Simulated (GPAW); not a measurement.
# Se K-edge XANES of Se on a S site in Ta2CS2, part 3 of 3

Aim: near-edge spectra at the defect, next to it and farther off in Se on a S site in Ta2CS2.

GPAW 26.7.0; X-ray absorption from dipole matrix elements to empty bands, plane-wave PAW PBE.

So far. Step 5 (Spectrum with XCH, Se atom 9): Main maxima below 27 eV (height): 2.4 eV (1.31), 11.2 eV (1.41) and 24.6 eV (1.22). A K edge sees empty p states; the first features are Se p mixed into the empty d states of the Ta neighbours, and the broad ones above probably into the cations' higher empty bands.

### 7. Spectrum with XCH, S atom 10

The holes are 6.6 Å apart. The excited electron is kept in the cell, where it fills the lowest empty states and screens the hole. After the field has converged, empty bands are computed with the density fixed and the dipole matrix elements are summed.

The absorber has 3 Ta at 2.50 Å (pyramidal; 3.3 Å from the defect atom).

Contents of xas.py:

```python
import numpy as np
from ase import Atoms
from ase.parallel import parprint, paropen
from gpaw import GPAW, PW, FermiDirac, Mixer, MixerDif, setup_paths
from gpaw.test import gen
setup_paths.insert(0, '.')
gen('S', name='fch1s', xcname='PBE', corehole=(1, 0, 1), write_xml=True)
from gpaw.mpi import world
world.barrier()

atoms = Atoms('Ta8SeS7C4',
    cell=[[3.28676452, -5.69284314, 0],
     [-6.57352904, 0, 0],
     [0, 0, -8.82369465]],
    scaled_positions=[[0.6659381, 0.8344337, 0.8673169],
     [0.6657743, 0.3311255, 0.8673338],
     [0.1692334, 0.8344374, 0.8673796],
     [0.1668919, 0.333337, 0.8672809],
     [0.8335539, 0.6666915, 0.1343158],
     [0.8346034, 0.1672219, 0.1352992],
     [0.3330513, 0.6656242, 0.1352983],
     [0.3329787, 0.1672294, 0.1353035],
     [0.8338798, 0.6666844, 0.6635564],
     [0.8336506, 0.1667121, 0.6827251],
     [0.3337347, 0.6665966, 0.6827219],
     [0.3335432, 0.166711, 0.68274],
     [0.6669298, 0.8333005, 0.3188828],
     [0.6668584, 0.3334944, 0.31887],
     [0.166724, 0.8332828, 0.3188577],
     [0.166786, 0.3333428, 0.3195881],
     [0.0001056, 0.9997602, 0.0004182],
     [0.0001118, 0.5001513, 0.0004269],
     [0.5002284, 0.9999692, 0.0014289],
     [0.5004951, 0.5001317, 0.0004101]],
    pbc=True)
atoms.calc = calc = GPAW(legacy_gpaw=True, mode=PW(400, force_complex_dtype=True), xc='PBE', setups={9: 'fch1s'},
    kpts={'size': (3, 3, 2), 'gamma': True}, occupations=FermiDirac(0.1),
    charge=-1, mixer=Mixer(0.1, 5, 50), maxiter=150,
    convergence={'density': 0.0001, 'eigenstates': 1e-6}, txt='scf.txt')
energy = atoms.get_potential_energy() + calc.get_reference_energy()
ef = calc.get_fermi_level()
out = dict(energy=energy, fermi=ef, forces=atoms.get_forces().tolist())
parprint(f'all-electron energy {energy:.4f} eV, Fermi level {ef:.4f} eV')
ev = np.array([[calc.get_eigenvalues(k, s) for k in range(len(calc.get_ibz_k_points()))] for s in range(calc.get_number_of_spins())])
out['homo'], out['lumo'], out['counts'] = ev[ev < ef].max(), ev[ev > ef].min(), sorted(set((ev < ef).sum((0, 2)).tolist()))
out['filled'] = (ev[:, 0] < ef).sum(1).tolist()

from ase.units import Ha
from gpaw.xas import dipole_matrix_elements
nb = int(calc.get_number_of_electrons() / 2) + 195
top, nb = nb, nb + 8 + nb // 12
nscf = calc.fixed_density(kpts={'size': (3, 3, 2), 'gamma': True}, nbands=nb,
    convergence={'bands': top, 'eigenstates': 5e-3}, maxiter=60, txt='nscf.txt')
cell = atoms.cell.array
ops = [cell.T @ U.T @ np.linalg.inv(cell.T) for U in nscf.wfs.kd.symmetry.op_scc]
E = np.arange(-6, 28, 0.1)
fwhm = np.interp(E, [4, 25], [0.9, 3.5])
Y, X, zero, highest = 0, 0, 1e9, 1e9
for spin in range(nscf.get_number_of_spins()):
    wfs = nscf.wfs
    mine = wfs.bd.get_slice()  # this rank's bands
    A = dipole_matrix_elements(wfs.setups[9])
    eps = np.zeros((wfs.kd.nibzkpts, nb))
    d = np.zeros((3, A.shape[1], wfs.kd.nibzkpts, nb), complex)
    for kpt in wfs.kpt_u:
        if kpt.s == spin and 9 in kpt.P_ani:
            eps[kpt.k, mine] = kpt.eps_n * Ha
            d[:, :, kpt.k, mine] = (kpt.weight * wfs.nspins / 2) ** 0.5 * np.inner(A, kpt.P_ani[9])
    world.sum(eps)
    world.sum(d)
    T = np.einsum('amkn,bmkn->abkn', d, d.conj()).real
    T = sum(np.einsum('ai,ijkn,bj->abkn', R, T, R) for R in ops) / len(ops)
    empty = eps > ef
    zero, highest = min(zero, eps[empty].min()), min(highest, eps[:, top - 1].min())
    lines = [(eps, T, empty)] if spin == 0 else lines + [(eps, T, empty)]
for eps, T, empty in lines:
    f = np.einsum('aakn->akn', T).reshape(3, -1)
    x = eps.ravel() - zero
    w = np.interp(x, E, fwhm) / 2.35482
    g = np.exp(-0.5 * ((E[:, None] - x) / w) ** 2) / (w * (2 * np.pi) ** 0.5)
    Y = Y + (f * empty.ravel()) @ g.T
    X = X + (f * ~empty.ravel()) @ g.T
out.update(E=E.round(2).tolist(), xas=Y.tolist(), xes=X.tolist(), zero=zero, valid=highest - zero, nk=len(eps), nb=nb)
for i in range(0, len(E), 10):
    parprint(f'{E[i]:7.2f}', *(f'{v:10.3e}' for v in Y[:, i]))
import json
with paropen('out.json', 'w') as f:
    json.dump(out, f)
```

Command:

```bash
$ OMP_NUM_THREADS=1 mpirun -n 4 gpaw python xas.py
```

Numbers of over 12 decimals in the logs are rounded to 6 here.

The program printed:

```text
Input parameters:
  charge: -1
  convergence: {density: 0.0001,
                eigenstates: 1e-06}
  kpts: {gamma: True,
         size: (3, 3, 2)}
  maxiter: 150
  mixer: {backend: pulay,
          beta: 0.1,
          method: separate,
          nmaxold: 5,
          weight: 50}
  mode: {ecut: 400.0,
         force_complex_dtype: True,
         name: pw}
  occupations: {fixmagmom: False,
[...]
*p    :     0.281008
*d    :     0.000000
--------------------------------

Diagonalizing with gridspacing h=0.050

state   all-electron     PAW
-------------------------------
3s:      -1.143740    -1.144551
3p:      -0.718992    -0.719674
*d:                   -0.150764
*f:                   -0.016520
-------------------------------
all-electron energy -3537280.6614 eV, Fermi level 9.1237 eV
[...]
26.00  2.111e-06  2.061e-06  2.337e-06
  27.00  2.171e-06  1.979e-06  2.643e-06
[key lines of the parts left out:]
Converged after 19 iterations.
Dipole moment: (0.242194, -0.914980, 0.929407) |e|*Ang
Free energy:   -177.941542
Fermi level: 9.12370
```

Elapsed: 6.4 min, on 4 MPI ranks of AMD EPYC (Zen 3), shared host; peak memory 0.47 GiB; 24 min of CPU time.

The S K spectrum, S atom 10, excited-electron core hole (neutral cell) (energy from the lowest empty level; intensity scaled to a mean of 1 over the first 20 eV):

```tsv
E (eV)	isotropic	ε ∥ x	ε ∥ y	ε ∥ z
-2.0	0.00	0.00	0.00	0.00
-1.5	0.00	0.00	0.00	0.00
-1.0	0.00	0.00	0.00	0.00
-0.5	0.05	0.08	0.06	0.02
0.0	0.38	0.52	0.46	0.18
0.5	0.88	0.96	0.92	0.76
1.0	0.82	0.77	0.78	0.90
1.5	0.79	0.87	0.86	0.64
2.0	1.52	1.89	1.85	0.82
2.5	1.93	2.39	2.35	1.05
3.0	1.44	1.62	1.60	1.10
3.5	0.70	0.68	0.68	0.73
4.0	0.57	0.46	0.48	0.77
4.5	0.86	0.45	0.47	1.65
5.0	1.17	0.61	0.63	2.27
5.5	1.08	0.63	0.66	1.94
6.0	1.01	0.71	0.75	1.56
6.5	0.99	0.84	0.88	1.26
7.0	1.00	0.89	0.93	1.18
7.5	1.05	0.93	0.98	1.23
8.0	1.13	0.98	1.03	1.37
8.5	1.21	1.13	1.13	1.38
9.0	1.24	1.24	1.21	1.27
9.5	1.23	1.22	1.25	1.22
10.0	1.29	1.23	1.38	1.26
10.5	1.41	1.36	1.59	1.27
11.0	1.48	1.50	1.73	1.21
11.5	1.41	1.54	1.63	1.07
12.0	1.26	1.48	1.37	0.92
12.5	1.10	1.37	1.12	0.82
13.0	0.97	1.22	0.92	0.77
13.5	0.84	1.05	0.76	0.73
14.0	0.73	0.87	0.63	0.69
14.5	0.65	0.73	0.57	0.65
15.0	0.62	0.65	0.58	0.62
15.5	0.61	0.63	0.61	0.61
16.0	0.64	0.64	0.65	0.61
16.5	0.67	0.69	0.69	0.64
17.0	0.72	0.74	0.74	0.68
17.5	0.76	0.78	0.79	0.70
18.0	0.80	0.83	0.85	0.71
18.5	0.84	0.88	0.91	0.72
19.0	0.88	0.94	0.97	0.74
19.5	0.93	0.98	1.02	0.78
20.0	0.95	0.99	1.04	0.83
20.5	0.96	0.96	1.04	0.87
21.0	0.94	0.91	1.02	0.89
21.5	0.92	0.85	1.01	0.91
22.0	0.91	0.82	1.01	0.91
22.5	0.91	0.81	1.01	0.91
23.0	0.92	0.82	1.02	0.91
23.5	0.92	0.84	1.02	0.90
24.0	0.92	0.86	1.00	0.89
24.5	0.92	0.88	0.98	0.89
25.0	0.92	0.89	0.95	0.91
25.5	0.92	0.90	0.92	0.94
26.0	0.93	0.90	0.88	1.00
26.5	0.94	0.91	0.85	1.06
27.0	0.97	0.93	0.85	1.13
27.5	1.00	0.96	0.86	1.19
```

Main maxima below 24 eV (height): 0.7 eV (0.94), 2.5 eV (1.93), 5.1 eV (1.17), 11.0 eV (1.48) and 20.3 eV (0.96). A K edge sees empty p states; the first features are S p mixed into the empty d states of the Ta neighbours, and the broad ones above probably into the cations' higher empty bands.

The total-energy difference is 2482.31 eV. One term is added: -16.94 eV, since the hole is spin-paired here and a spin-polarised one costs that much less in the free atom (computed apart). The photon energy is then 2465.37 eV. The functional leaves an error of a few eV in such absolute values.

### 8. Spectrum with XCH, S atom 16

The holes are 6.6 Å apart. The excited electron is kept in the cell, where it fills the lowest empty states and screens the hole. After the field has converged, empty bands are computed with the density fixed and the dipole matrix elements are summed.

The absorber has 3 Ta at 2.49 Å (pyramidal; 4.9 Å from the defect atom).

Changes to xas.py since step 7:

```diff
@@ -35,3 +35,3 @@
     pbc=True)
-atoms.calc = calc = GPAW(legacy_gpaw=True, mode=PW(400, force_complex_dtype=True), xc='PBE', setups={9: 'fch1s'},
+atoms.calc = calc = GPAW(legacy_gpaw=True, mode=PW(400, force_complex_dtype=True), xc='PBE', setups={15: 'fch1s'},
     kpts={'size': (3, 3, 2), 'gamma': True}, occupations=FermiDirac(0.1),
@@ -61,3 +61,3 @@
     mine = wfs.bd.get_slice()  # this rank's bands
-    A = dipole_matrix_elements(wfs.setups[9])
+    A = dipole_matrix_elements(wfs.setups[15])
     eps = np.zeros((wfs.kd.nibzkpts, nb))
@@ -65,5 +65,5 @@
     for kpt in wfs.kpt_u:
-        if kpt.s == spin and 9 in kpt.P_ani:
+        if kpt.s == spin and 15 in kpt.P_ani:
             eps[kpt.k, mine] = kpt.eps_n * Ha
-            d[:, :, kpt.k, mine] = (kpt.weight * wfs.nspins / 2) ** 0.5 * np.inner(A, kpt.P_ani[9])
+            d[:, :, kpt.k, mine] = (kpt.weight * wfs.nspins / 2) ** 0.5 * np.inner(A, kpt.P_ani[15])
     world.sum(eps)
```

The program printed:

```text
Input parameters:
  charge: -1
  convergence: {density: 0.0001,
                eigenstates: 1e-06}
  kpts: {gamma: True,
         size: (3, 3, 2)}
  maxiter: 150
  mixer: {backend: pulay,
          beta: 0.1,
          method: separate,
          nmaxold: 5,
          weight: 50}
  mode: {ecut: 400.0,
         force_complex_dtype: True,
         name: pw}
  occupations: {fixmagmom: False,
[...]
*p    :     0.281008
*d    :     0.000000
--------------------------------

Diagonalizing with gridspacing h=0.050

state   all-electron     PAW
-------------------------------
3s:      -1.143740    -1.144551
3p:      -0.718992    -0.719674
*d:                   -0.150764
*f:                   -0.016520
-------------------------------
all-electron energy -3537280.6519 eV, Fermi level 9.1273 eV
[...]
26.00  2.091e-06  2.090e-06  2.382e-06
  27.00  2.006e-06  2.006e-06  2.690e-06
[key lines of the parts left out:]
Converged after 17 iterations.
Dipole moment: (0.353816, -0.874362, 0.990260) |e|*Ang
Free energy:   -177.932908
Fermi level: 9.12727
```

Elapsed: 6.2 min, on 4 MPI ranks; peak memory 0.47 GiB; 24 min of CPU time.

The S K spectrum, S atom 16, excited-electron core hole (neutral cell) (energy from the lowest empty level; intensity scaled to a mean of 1 over the first 20 eV):

```tsv
E (eV)	isotropic	ε ∥ x	ε ∥ z
-2.0	0.00	0.00	0.00
-1.0	0.00	0.00	0.00
0.0	0.37	0.46	0.18
1.0	0.81	0.79	0.87
2.0	1.60	1.94	0.92
3.0	1.40	1.57	1.08
4.0	0.55	0.46	0.74
5.0	1.14	0.62	2.17
6.0	1.04	0.74	1.64
7.0	1.03	0.96	1.17
8.0	1.15	1.02	1.41
9.0	1.23	1.19	1.31
10.0	1.30	1.37	1.17
11.0	1.51	1.70	1.11
12.0	1.22	1.36	0.92
13.0	0.87	0.92	0.78
14.0	0.67	0.64	0.73
15.0	0.62	0.60	0.67
16.0	0.70	0.71	0.66
17.0	0.77	0.80	0.71
18.0	0.79	0.84	0.70
19.0	0.87	0.95	0.71
20.0	0.96	1.05	0.78
21.0	0.97	1.03	0.85
22.0	0.96	0.98	0.91
23.0	0.97	0.97	0.95
24.0	0.97	0.98	0.95
25.0	0.95	0.95	0.94
26.0	0.94	0.90	1.02
27.0	0.96	0.86	1.15
```

Main maxima below 24 eV (height): 0.7 eV (0.92), 2.5 eV (1.98), 5.1 eV (1.15), 11.0 eV (1.51) and 20.6 eV (0.98). 

The total-energy difference is 2482.32 eV. With the free-atom term of -16.94 eV for this edge, the photon energy is 2465.38 eV.

### 9. The sites side by side

```tsv
atom	surroundings	onset shift (eV)	energy of the highest intensity below 24 eV
10	3 Ta at 2.50 Å (pyramidal; 3.3 Å from the defect atom)	+0.00	2.5
16	3 Ta at 2.49 Å (pyramidal; 4.9 Å from the defect atom)	+0.01	2.5
```

On one energy scale, from the first site's zero:

```tsv
E (eV)	atom 10	atom 16
-2.0	0.00	0.00
-1.0	0.00	0.00
0.0	0.38	0.36
1.0	0.82	0.82
2.0	1.52	1.58
3.0	1.44	1.42
4.0	0.57	0.55
5.0	1.17	1.13
6.0	1.01	1.04
7.0	1.00	1.03
8.0	1.13	1.15
9.0	1.24	1.23
10.0	1.29	1.30
11.0	1.48	1.51
12.0	1.26	1.22
13.0	0.97	0.87
14.0	0.73	0.67
15.0	0.62	0.62
16.0	0.64	0.69
17.0	0.72	0.77
18.0	0.80	0.79
19.0	0.88	0.87
20.0	0.95	0.96
21.0	0.94	0.97
22.0	0.91	0.96
23.0	0.92	0.97
24.0	0.92	0.97
25.0	0.92	0.95
26.0	0.93	0.94
27.0	0.97	0.96
```

### 10. Outcome

```json
{"absorber and edge": "Se K, atom 9 of the ground-state input (counted from 1)", "surroundings": "3 Ta at 2.62 Å (pyramidal; the defect atom itself)", "highest intensity below 24 eV": "11.2 eV above the zero, height 1.41"}
```

The Se K edge of atom 9, with 3 Ta at 2.62 Å (pyramidal; the defect atom itself), has its highest intensity of the first 24 eV at 11.2 eV above the zero, 1.4 times the mean level of the first 20 eV (Gaussian full width 2.33 eV up to 4 eV, rising linearly to 3.5 eV at 25 eV). The S K spectra of the 2 sites differ in shape by up to 4 % r.m.s. after the best shift, and their zeros spread over 0.01 eV. At the Se K edge of atom 9 polarisation matters most near 5.2 eV, where the curves differ by 1.1 on this scale. The script folds with a Gaussian, whereas the core hole's own line is a Lorentzian, so the onset is too steep and the first peak too high. The cell shows no gap over 0.35 eV; the host's own band filling, the defect's levels or the functional may be the cause. In so small a cell the defects form an ordered array, and no site is far from one. The mesh is coarse (0.37 Å⁻¹ between points), so small maxima may be mesh ripples. Lifetime broadening is put in by hand, and intensities beyond about 20 eV depend on it and on the partial waves.

[Banner, clock and machine lines of the logs are left out without a mark of their own.]

[Logs are printed without paths, hosts, clocks, repeated set-up lines and the standing remarks that a program may print on its own settings, such as how far it seeks lower states.]

[Hosts, paths, dates, database ids (printed as entryN), source tags and the programs' standing remarks are cut or masked in the printed files.]

[Lists of maxima count a maximum above −3 eV only where it reaches 4 % of the highest in the window and stands out from its surroundings by 2 % of it (1.5 % where it reaches 55 %); shoulders and weaker maxima are passed over, and of the rest the first, up to two pre-edge ones and the few strongest are named.]
